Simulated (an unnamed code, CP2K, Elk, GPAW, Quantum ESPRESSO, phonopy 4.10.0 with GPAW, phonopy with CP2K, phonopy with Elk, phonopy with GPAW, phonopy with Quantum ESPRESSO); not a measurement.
# ZnSe (Stilleite): modes at Γ in several programs, part 3 of 3

Aim: the zone-centre modes of ZnSe (Stilleite) from the forces on displaced atoms, in more than one program.

Quantum ESPRESSO 7.5; DFT PBE, scalar-relativistic, plane waves, JTH PAW pseudopotentials (first level; the others are named where they enter).

So far, highest optical zone-centre mode (no LO-TO term) (cm⁻¹): step 5 (force constants by phonopy, Quantum ESPRESSO PBE (own cell)) 195; step 8 (force constants by phonopy, GPAW PBE (own cell)) 197; step 11 (force constants by phonopy, Elk PBE, PBE LAPW, phonopy 4.10.0 with Elk) 198; step 14 (force constants by phonopy, CP2K PBE DZVP-MOLOPT-SR-GTH) 202.

## Step 16: Forces on displaced atoms: a cutoff far too low

One setting is spoiled on purpose, to see what the program and the frequencies make of it.

This step: DFT PBE, scalar-relativistic, plane waves, GPAW PAW setups (GPAW 26.7.0).

Contents of forces.py:

```python
import os
import numpy as np
from ase.io import read, write
from gpaw import GPAW, PW, FermiDirac
from glob import glob
from ase.parallel import parprint, world

def calculator(label):
    return GPAW(mode=PW(120), xc='PBE', kpts={'size': (8, 8, 8), 'gamma': True}, occupations=FermiDirac(0.01),
                convergence={'forces': 1e-4, 'density': 1e-7}, maxiter=200, txt=label + '.txt')

forces = []
for name in sorted(glob('POSCAR-*')):
    atoms = read(name, format='vasp')
    atoms.calc = calculator(name.replace('POSCAR', 'disp'))
    forces.append(atoms.get_forces())
    parprint(name, 'energy', round(atoms.get_potential_energy(), 6), 'eV  largest force', round(float(abs(forces[-1]).max()), 5), 'eV/A', flush=True)
if world.rank == 0:
    np.save('forces.npy', np.array(forces))
```

Contents of POSCAR:

```
Zn Se
 1.0000000000000000
    -2.8664144999999999    0.0000000000000000    2.8664144999999994
     0.0000000000000000    2.8664144999999999    2.8664144999999999
    -2.8664144999999999    2.8664144999999994    0.0000000000000000
 Zn  Se 
   1   1
Direct
 -0.0000000000000000  0.0000000000000000 -0.0000000000000000
  0.2500000000000000  0.2499999999999999  0.2500000000000000
```

Contents of displace.py:

```python
import phonopy
from phonopy.interface.calculator import read_crystal_structure, write_supercells_with_displacements

cell, info = read_crystal_structure('POSCAR', interface_mode='vasp')
ph = phonopy.Phonopy(cell, supercell_matrix=[1, 1, 1], primitive_matrix='P')
ph.generate_displacements(distance=0.03)
write_supercells_with_displacements('vasp', ph.supercell, ph.supercells_with_displacements)
ph.save('phonopy_disp.yaml')
print(len(ph.supercells_with_displacements), 'displaced supercells of', len(ph.supercell), 'atoms')
```

Command:

```console
$ python displace.py
$ mpirun -n 4 gpaw python forces.py
```

The program printed:

```text
POSCAR-001 energy 40.754404 eV  largest force 0.12944 eV/A
POSCAR-002 energy 40.753777 eV  largest force 0.11398 eV/A
```

The program raised no error, yet the settings are not those of a careful run.

The fault: a cutoff far too low.

The basis can't describe the potentials; the cutoff belongs at or above the value recommended for the files.

## Step 17: Force constants by phonopy: a cutoff far too low

Contents of phonons.py:

```python
import numpy as np
import phonopy

ph = phonopy.load('phonopy_disp.yaml', produce_fc=False, is_nac=False)
f = np.load('forces.npy')
ph.forces = f - f.mean(axis=1, keepdims=True)
ph.produce_force_constants()
ph.symmetrize_force_constants()
ph.run_qpoints([[0, 0, 0]])
print('THz', np.round(ph.qpoints.frequencies[0], 3))
ph.set_irreps([0, 0, 0], degeneracy_tolerance=0.05)
ph.show_irreps()
```

Command:

```console
$ python phonons.py
```

The program printed:

```text
THz [-0.     0.     0.     6.252  6.252  6.252]

-------------------------------
  Irreducible representations
-------------------------------
q-point: [0. 0. 0.]
Point group: -43m
Point group at q-point: -43m

Original rotation matrices:

     1         2         3         4         5         6
 --------  --------  --------  --------  --------  --------
  1  0  0  -1 -1 -1   0  1  0   0  0  1   0  0  1   1  0  0
  0  1  0   0  0  1   1  0  0  -1 -1 -1  -1 -1 -1   0  1  0
  0  0  1   1  0  0  -1 -1 -1   0  1  0   1  0  0  -1 -1 -1

     7         8         9        10        11        12
 --------  --------  --------  --------  --------  --------
[...]
13        14        15        16        17        18
 --------  --------  --------  --------  --------  --------
[...]
19        20        21        22        23        24
[...]
Transformation matrix:

-0.500  0.000 -0.500
 0.000  0.500  0.500
 0.500  0.500  0.000

Rotation matrices after transformation matrix:

     E        S4        C2        S4        C2        sgd
[...]
C2        sgd       C3        sgd       C3        S4
[...]
C3        sgd       C3        S4        C3        S4
 --------  --------  --------  --------  --------  --------
[...]
C3        sgd       C3        sgd       C3        S4
 --------  --------  --------  --------  --------  --------
[...]
0  0  1   0  0 -1   0  0 -1   0  0  1   0  0 -1   0  0  1
 -1  0  0   0 -1  0   1  0  0   0  1  0  -1  0  0   0 -1  0

Character table:

  1 (  -0.000): T2
    ( 3,   0.0) ( 1, 180.0) ( 1, 180.0) ( 1, 180.0) ( 1, 180.0) ( 1,   0.0)
    ( 1, 180.0) ( 1,   0.0) ( 0,   0.0) ( 1,   0.0) ( 0,   0.0) ( 1, 180.0)
    ( 0,   0.0) ( 1,   0.0) ( 0,   0.0) ( 1, 180.0) ( 0,   0.0) ( 1, 180.0)
[...]
4 (   6.252): T2
[...]
( 0,   0.0) ( 1,   0.0) ( 0,   0.0) ( 1, 180.0) ( 0,   0.0) ( 1, 180.0)
    ( 0,   0.0) ( 1,   0.0) ( 0,   0.0) ( 1,   0.0) ( 0,   0.0) ( 1, 180.0)
```

The run ended normally, but on settings that are not sound.

The fault: a cutoff far too low; the solved modes run from 209 to 209 cm⁻¹, where the sound run of this level has 197 to 197 cm⁻¹, in its own cell.

The basis can't describe the potentials; the cutoff belongs at or above the value recommended for the files.

## Step 18: All levels side by side

Results are set side by side.

Optical modes at the zone centre, no LO-TO term. Levels:

| level | volume (Å³/atom) | highest (cm⁻¹) | median (cm⁻¹) | lowest optical (cm⁻¹) | imaginary modes |
| --- | --- | --- | --- | --- | --- |
| Quantum ESPRESSO PBE JTH PAW 50 (own cell) | 23.55 | 194.8 | 194.8 | 194.8 | 0 |
| GPAW PBE 600 (own cell) | 23.54 | 196.9 | 196.9 | 196.9 | 0 |
| Elk PBE | 23.55 | 197.8 | 197.8 | 197.8 | 0 |
| CP2K PBE DZVP-MOLOPT-SR-GTH 1200 | 23.55 | 201.6 | 201.6 | 201.6 | 0 |

The highest mode spans 194.8 to 201.6 cm⁻¹ over the rows.

## Step 19: Outcome

```yaml
space_group_after_relaxation: F-43m
highest_and_lowest_optical_mode_quantum_espresso_pbe_jth_paw_50_own_cell: 195 and 195 cm⁻¹
highest_and_lowest_optical_mode_gpaw_pbe_600_own_cell: 197 and 197 cm⁻¹
highest_and_lowest_optical_mode_elk_pbe: 198 and 198 cm⁻¹
highest_and_lowest_optical_mode_cp2k_pbe_dzvp_molopt_sr_gth_1200: 202 and 202 cm⁻¹
highest_optical_zone_centre_mode_no_lo_to_term_first_level: 194.8 cm⁻¹
```

In words: With Quantum ESPRESSO PBE the optical modes of ZnSe (Stilleite) at the zone centre lie at 195 cm⁻¹, so it is stable at Γ. Without the LO-TO term the highest polar mode is the transverse one. In the first level's cell, Elk PBE misses Quantum ESPRESSO PBE JTH PAW 50 by 1.5 %, and CP2K PBE DZVP-MOLOPT-SR-GTH 1200, the farthest, misses it by 3.5 % of its highest frequency (root mean square). Each in its own relaxed cell, GPAW PBE 600 misses Quantum ESPRESSO PBE JTH PAW 50 by 1.1 % of its highest frequency (root mean square). Of the further levels GPAW PBE 600 (own cell) and Elk PBE stand closest, 0.44 % apart by the same measure, nearer to each other than either is to the first. Elk is the one all-electron program here; GPAW PBE 600 (own cell) comes nearest to it, within 0.44 %. Where modes are paired by rank, a crossing of modes can hide larger changes than these shares show. No row of the table has an imaginary mode at the zone centre; other wavevectors were not solved. No LO-TO term was added to the displaced-cell results, so polar modes near Γ lack their splitting. These are harmonic frequencies at zero temperature: anharmonic shifts and linewidths and thermal expansion are left out.

[Host names and launcher messages were left out of these logs when they were recorded.]

[Logs are printed without paths, hosts, clocks, repeated set-up lines and the standing remarks that a program may print on its own settings, such as how far it seeks lower states.]

[Hosts, paths, dates, database ids (printed as entryN), source tags and the programs' standing remarks are cut or masked in the printed files.]
